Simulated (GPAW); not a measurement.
# A resonance of the C K edge of SiC (Moissanite 3C, F-43m) against bond length

The cell was scaled uniformly, with the atoms at fixed fractional places, and the C K spectrum of atom 2 (4 Si at 1.89 Å (tetrahedral, site symmetry -43m) at V × 1) was computed each time (GPAW, PBE, full core hole (charged cell), 16-atom cell with 6.2 Å between holes, 5×5×5 k points, dipole transitions, Gaussian full width 0.9 eV up to 4 eV, rising linearly to 3.5 eV at 25 eV). One of the maxima over 12 eV that can be followed through the series is drawn at random; its energy counts from each run's own zero, the lowest empty level, and is refined by a parabola through three grid points.

| volume | nearest distance R (Å) | maximum (eV) |
| --- | --- | --- |
| V × 0.94 | 1.849 | 20.59 |
| V × 0.97 | 1.868 | 19.99 |
| V × 1 | 1.887 | 19.43 |
| V × 1.03 | 1.906 | 18.88 |
| V × 1.06 | 1.924 | ? |

Question: A scattering resonance should follow E = a + b/R². Fit this to the given rows and predict the maximum at V × 1.06.

With x = 1/R²: 0.29250, 0.28658, 0.28084 and 0.27527 Å⁻², mean 0.28380; the mean of E is 19.723 eV. Σ(x − x̄)(E − Ē) = 0.01634 and Σ(x − x̄)² = 0.0001649, so b = 99.1 eV Å² and a = 19.723 − 99.1 × 0.28380 = -8.40 eV. The line passes the given rows within 0.01 eV. At R = 1.924 Å, x = 0.27014 and E = 18.37 eV. The run gives 18.36 eV: the extrapolation misses by +0.01 eV, against a total move of 2.23 eV over the series. The offset a shouldn't be read as the rule's energy origin: the zero itself moves with volume. Over so small a range of R any smooth trend fits this form. The holes are only 6.2 Å apart, so the shape is probably not converged with cell size; no larger cell was run here. The mesh is coarse (0.25 Å⁻¹ between points), so small maxima may be mesh ripples.

Wall times in the study that this comes from, which may hold more runs than are used here (GPAW, PBE, SiC, cutoff 430 eV), all on 4 MPI ranks of Arm Neoverse V2, shared host:

| run | atoms | k-mesh | spectrum's k-mesh | empty bands | core hole | wall time |
| --- | --- | --- | --- | --- | --- | --- |
| SCF | 2 | 10×10×10 | – | – | – | 3.1 s |
| core-level spectrum | 16 | 4×4×4 | 5×5×5 | 101 | FCH | 61 s |
| core-level spectrum | 16 | 4×4×4 | 5×5×5 | 95 | FCH | 54 s |
| core-level spectrum | 16 | 4×4×4 | 5×5×5 | 98 | FCH | 59 s |
| core-level spectrum | 16 | 4×4×4 | 5×5×5 | 104 | FCH | 61 s |
| core-level spectrum | 16 | 4×4×4 | 5×5×5 | 107 | FCH | 59 s |

[Hosts, paths, dates, database ids (printed as entryN), source tags and the programs' standing remarks are cut or masked in the printed files.]

[Lists of maxima count a maximum above −3 eV only where it reaches 4 % of the highest in the window and stands out from its surroundings by 2 % of it (1.5 % where it reaches 55 %); shoulders and weaker maxima are passed over, and of the rest the first, up to two pre-edge ones and the few strongest are named.]
